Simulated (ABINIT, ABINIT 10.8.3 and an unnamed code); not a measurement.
# Do two plane-wave codes agree on HCl (Imm2)?

Aim: repeat a many-body step on HCl (Imm2) in a second program.

Method: LDA and many-body steps on it, plane waves, in ABINIT 10.8.3 and the unnamed code.

Most raw output is cut from this account.

## (1) The structure

Symmetry: Imm2, No. 44, orthorhombic system. Conventional cell: a = 4.251 Å, b = 5.748 Å, c = 4.344 Å, α = 90.00°, β = 90.00°, γ = 90.00°. Nearest to H lie 1 Cl at 1.28 Å. Cl has 1 H at 1.28 Å nearest. Farther neighbours and most contacts between anions are not listed.

The cell and positions are those that the Materials Project relaxed with its own functionals (PBE, PBE+U or r2SCAN), kept fixed.

## (2) Empty states on the mesh, 4×4×4 mesh, 170 bands

This step: ABINIT 10.8.3; DFT, LDA, plane waves, norm-conserving pseudopotentials.

The sums over transitions need many empty states on a uniform mesh; this step solves for them.

File run.abi:

```
acell 3*1.0 Angstrom
rprim 
  -2.125369000000 2.874181000000 2.171904000000
  2.125369000000 -2.874181000000 2.171904000000
  2.125369000000 2.874181000000 -2.171904000000
ntypat 2
znucl 1 17
natom 2
typat 1 2
xred 
  0.686524000000 0.686524000000 0.000000000000
  0.981476000000 0.981476000000 0.000000000000
pp_dirpath "pseudos"
pseudos "H.upf, Cl.upf"
ecut 31
ngkpt 4 4 4
nshiftk 1
shiftk 0 0 0
kptopt 1
chksymbreak 0
irdden 1
istwfk *1
nband 170
prtvol 0
optdriver 6
gwr_task "HDIAGO"
paral_kgb 0
occopt 1
indata_prefix "in"
outdata_prefix "out"
tmpdata_prefix "tmp"
```

Started as:

```bash
OMP_NUM_THREADS=1 mpirun -n 4 abinit run.abi > log
```

This step gave:

```yaml
gap: 4.804 eV
k_of_the_valence_top: 0, 0, 0
k_of_the_conduction_bottom: 0, 0, 0
least_direct_gap: 4.804 eV
k_points_computed: 18
lowest_point_of_the_top_converged_band_above_the_valence_top: 115.3017 eV
```

On this mesh the gap is 4.804 eV.

The density comes from a self-consistent run that is not shown.

## (3) Screening, 4×4×4 mesh, 68 bands, screening to 141.5 eV

The RPA dielectric matrix is built and inverted for each q.

This step: RPA screening on LDA, plane waves, norm-conserving pseudopotentials.

run.abi, as its differences from that of step 2:

```diff
@@ -20,10 +20,11 @@
 chksymbreak 0
-irdden 1
 istwfk *1
-nband 170
-prtvol 0
-optdriver 6
-gwr_task "HDIAGO"
-paral_kgb 0
 occopt 1
+irdwfk 1
+optdriver 3
+nband 68
+ecuteps 5.2
+inclvkb 2
+awtr 1
+symchi 1
 indata_prefix "in"
```

This step gave:

```
ε∞ with local fields, on this mesh, along the program's q direction : 1.784
the same without local fields                                       : 2.117
plasma frequency                                                    : 14.42 eV
plane waves in the screening matrix                                 : 189
```

Local fields lower ε∞ by 16 %. On a Γ-centred mesh this coarse the value itself is usually too large, while a short band sum pulls it down.

## (4) ABINIT, norm-conserving, Godby-Needs plasmon pole

The self-energy is evaluated for the states that the input lists, and the levels follow from it, in one-shot runs by the linearised quasiparticle equation.

This step: G0W0 on LDA, plane waves, norm-conserving pseudopotentials.

run.abi, as its differences from that of step 3:

```diff
@@ -23,8 +23,15 @@
 irdwfk 1
-optdriver 3
+optdriver 4
 nband 68
+gwcalctyp 0
+ecutsigx 31
+symsigma 1
+nkptgw 1
+kptgw 
+  0.0000000000 0.0000000000 0.0000000000
+bdgw 
+  3 6
 ecuteps 5.2
-inclvkb 2
-awtr 1
-symchi 1
+irdscr 1
+ppmodel 1
 indata_prefix "in"
```

This step gave:

```
G0W0 gap on the points computed              : 9.111 eV
starting gap on the mesh                     : 4.804 eV
k of the valence top                         : 0, 0, 0
k of the conduction bottom                   : 0, 0, 0
Z at the valence top                         : 0.823
Z at the conduction bottom                   : 0.878
least direct G0W0 gap on the computed points : 9.111 eV
```

The gap on the mesh goes from 4.80 eV to 9.11 eV, a correction of +4.31 eV.

## (5) Screening, 4×4×4 mesh, 68 bands, screening to 141.5 eV

This step: RPA screening on LDA, plane waves, norm-conserving pseudopotentials.

run.abi, as its differences from that of step 4:

```diff
@@ -23,15 +23,14 @@
 irdwfk 1
-optdriver 4
+optdriver 3
 nband 68
-gwcalctyp 0
-ecutsigx 31
-symsigma 1
-nkptgw 1
-kptgw 
-  0.0000000000 0.0000000000 0.0000000000
-bdgw 
-  3 6
 ecuteps 5.2
-irdscr 1
-ppmodel 1
+inclvkb 2
+awtr 1
+symchi 1
+gwcalctyp 2
+nfreqre 16
+freqremax 40 eV
+nfreqim 8
+spmeth 1
+nomegasf 120
 indata_prefix "in"
```

Numbers from this step:

- ε∞ with local fields, on this mesh, along the program's q direction: 1.787
- the same without local fields: 2.120
- plasma frequency: 14.42 eV
- plane waves in the screening matrix: 189

## (6) ABINIT, norm-conserving, contour deformation

This step: G0W0 on LDA, plane waves, norm-conserving pseudopotentials.

run.abi, as its differences from that of step 5:

```diff
@@ -23,14 +23,14 @@
 irdwfk 1
-optdriver 3
+optdriver 4
 nband 68
+gwcalctyp 2
+ecutsigx 31
+symsigma 1
+nkptgw 1
+kptgw 
+  0.0000000000 0.0000000000 0.0000000000
+bdgw 
+  3 6
 ecuteps 5.2
-inclvkb 2
-awtr 1
-symchi 1
-gwcalctyp 2
-nfreqre 16
-freqremax 40 eV
-nfreqim 8
-spmeth 1
-nomegasf 120
+irdscr 1
 indata_prefix "in"
```

Numbers from this step:

- G0W0 gap on the points computed: 9.093 eV
- starting gap on the mesh: 4.804 eV
- k of the valence top: 0, 0, 0
- k of the conduction bottom: 0, 0, 0
- Z at the valence top: 0.816
- Z at the conduction bottom: 0.874
- least direct G0W0 gap on the computed points: 9.093 eV

Against G0W0 in ABINIT (4×4×4 mesh, 68 bands, screening to 141.5 eV, Godby-Needs plasmon pole), the gap moves by −0.018 eV.

## (7) the unnamed code, norm-conserving, Godby-Needs plasmon pole

This step: unnamed code; G0W0 on LDA, plane waves, norm-conserving pseudopotentials.

Now the one-shot GW correction: screening in the RPA, then the self-energy of the levels asked for.

File input.yaml:

```yaml
crystal:
  lattice:
    - [-2.125369, 2.874181, 2.171904]
    - [2.125369, -2.874181, 2.171904]
    - [2.125369, 2.874181, -2.171904]
  atoms:
    - { symbol: H, position: [0.686524, 0.686524, 0.0] }
    - { symbol: Cl, position: [0.981476, 0.981476, 0.0] }
kpoints:
  mp_grid: { grid: [4, 4, 4] }
hamiltonian:
  xc: lda
  pseudopotentials: { kind: nc, accuracy: standard }
scf:
  occupations: { method: fixed }
gw:
  n_empty_bands: 64
  ecut_chi: 141.5
  qp_bands: [v2, c2]
  qp_kpoints: [[0.0, 0.0, 0.0]]
  screening: { model: godby_needs }
  pair_densities: pseudo
  plasmon_pole_fit_frequency: 14.4171
basis:
  ecutwfc: 843.55
```

Started as:

```bash
dft run input.yaml --threads 4 --pin off --max-ram 5529MiB --backend cpu --events-out ev --progress --plain --runs-dir out
```

Run time: 4.5 s. Hardware: 4 threads; peak memory 0.52 GiB; 17 s of CPU time.

This step gave:

```
G0W0 gap on the points computed : 9.094 eV
starting gap on the mesh        : 4.804 eV
Z at the valence top            : 0.8198
Z at the conduction bottom      : 0.8766
k of the valence top            : 0, 0, 0
k of the conduction bottom      : 0, 0, 0
gap by the linearised equation  : 9.159 eV
```

Against G0W0 in ABINIT (4×4×4 mesh, 68 bands, screening to 141.5 eV, Godby-Needs plasmon pole), the gap moves by −0.017 eV.

## (8) the unnamed code, PAW, contour deformation

This step: G0W0 on LDA, plane waves, PAW.

input.yaml, the sections that differ from step 7:

```yaml
hamiltonian:
  xc: lda
gw:
  n_empty_bands: 64
  ecut_chi: 141.5
  qp_bands: [v2, c2]
  qp_kpoints: [[0.0, 0.0, 0.0]]
  screening: { model: contour_deformation }
# crystal, kpoints, scf: as in step 7
# basis: removed
```

Wall time 3.7 s (4 threads); peak memory 0.41 GiB; 11 s of CPU time.

Numbers from this step:

| Quantity | Value |
| --- | --- |
| G0W0 gap on the points computed | 8.801 eV |
| starting gap on the mesh | 4.803 eV |
| Z at the valence top | 0.8174 |
| Z at the conduction bottom | 0.8754 |
| k of the valence top | 0, 0, 0 |
| k of the conduction bottom | 0, 0, 0 |
| gap by the linearised equation | 8.883 eV |

Against G0W0 in ABINIT (4×4×4 mesh, 68 bands, screening to 141.5 eV, contour deformation), the gap moves by −0.292 eV.

## (9) the unnamed code, norm-conserving, contour deformation

This step: G0W0 on LDA, plane waves, norm-conserving pseudopotentials.

input.yaml, as its differences from that of step 8:

```diff
@@ -12,2 +12,3 @@
   xc: lda
+  pseudopotentials: { kind: nc, accuracy: standard }
 scf:
@@ -20 +21,4 @@
   screening: { model: contour_deformation }
+  pair_densities: pseudo
+basis:
+  ecutwfc: 843.55
```

Wall time 6.1 s (4 threads); peak memory 0.51 GiB.

This step gave:

```
G0W0 gap on the points computed : 9.078 eV
starting gap on the mesh        : 4.804 eV
k of the valence top            : 0, 0, 0
k of the conduction bottom      : 0, 0, 0
gap by the linearised equation  : 9.184 eV
```

Against G0W0 in ABINIT (4×4×4 mesh, 68 bands, screening to 141.5 eV, contour deformation), the gap moves by −0.015 eV.

## (10) The runs together

Times are wall times on the hardware named with each run, good to a factor of about two.

```tsv
run	mesh	bands	screening cutoff (eV)	DFT gap (eV)	gap on the mesh (eV)	direct (eV)	ε∞ used	time
ABINIT, norm-conserving, Godby-Needs plasmon pole	4×4×4	68	141.5	4.804	9.111	9.111	1.78	-
ABINIT, norm-conserving, contour deformation	4×4×4	68	141.5	4.804	9.093	9.093	1.79	-
unnamed code, norm-conserving, Godby-Needs plasmon pole	4×4×4	68	141.5	4.804	9.094	-	1.79	4.5 s
unnamed code, PAW, contour deformation	4×4×4	68	141.5	4.803	8.801	-	1.79	3.7 s
unnamed code, norm-conserving, contour deformation	4×4×4	68	141.5	4.804	9.078	-	1.79	6.1 s
```

## (11) Summary of results

```yaml
abinit_norm_conserving_godby_needs_plasmon_pole: 9.111 eV
abinit_norm_conserving_contour_deformation: 9.093 eV
dft_norm_conserving_godby_needs_plasmon_pole: 9.094 eV
dft_paw_contour_deformation: 8.801 eV
dft_norm_conserving_contour_deformation: 9.078 eV
known_limits: not at the basis limit; coarse k mesh
```

What this shows: unnamed code, norm-conserving, Godby-Needs plasmon pole lies −0.017 eV from ABINIT, norm-conserving, Godby-Needs plasmon pole; the starts differ by −0.0003 eV and the shifts by −0.016 eV. The unnamed code solves the quasiparticle equation for its root while ABINIT linearises it; linearised, the unnamed code gives 9.159 eV, +0.048 eV from ABINIT. The unnamed code, PAW, contour deformation lies −0.292 eV from ABINIT, norm-conserving, contour deformation; the starts differ by −0.001 eV and the shifts by −0.291 eV. The unnamed code solves the quasiparticle equation for its root while ABINIT linearises it; linearised, the unnamed code gives 8.883 eV, −0.210 eV from ABINIT. The unnamed code, norm-conserving, contour deformation lies −0.015 eV from ABINIT, norm-conserving, contour deformation; the starts differ by −0.0003 eV and the shifts by −0.014 eV. The unnamed code solves the quasiparticle equation for its root while ABINIT linearises it; linearised, the unnamed code gives 9.184 eV, +0.091 eV from ABINIT. Rows with PAW differ in potentials and in the treatment of core-valence exchange; only pairs with norm-conserving files and the same frequency model test the programs themselves. The unnamed code builds its density on the GW mesh itself and its time holds the whole chain; ABINIT read a density from a denser mesh. Bands and cutoff are finite, so the gap is not at the basis limit. The miss can reach some tenths of an eV and take either sign; the mesh is an error of its own. In the G0W0 runs levels were corrected at 1 k point alone, so a gap called «on the mesh» is the least over those, and an edge elsewhere would be missed. The 4×4×4 mesh is coarse for this cell (its supercell is 17 Å along the shortest edge). The RPA ε∞ on it, from the LDA start, is 1.76, 1.78 and 1.82; such meshes misread the long-range screening, most where the gap is narrow.

[Paths, hosts, dates, memory and timing lines, banners, echoed tables and standing remarks are left out of the program output.]

[Logs are printed without paths, hosts, clocks, repeated set-up lines and the standing remarks that a program may print on its own settings, such as how far it seeks lower states.]

[Runs of the session that timed out or met a known fault of the program may be left out.]

[Hosts, paths, dates, database ids (printed as entryN), source tags and the programs' standing remarks are cut or masked in the printed files.]

[G0W0 gaps are taken among the corrected bands and points alone; a level outside them can change the order at an edge.]

[Where the unnamed code stands beside ABINIT at settings called matched, ABINIT's density can come from a denser mesh and the files from another edition; pairs whose starting gaps differed by over 0.03 eV were left out, so agreement reads better than it is.]
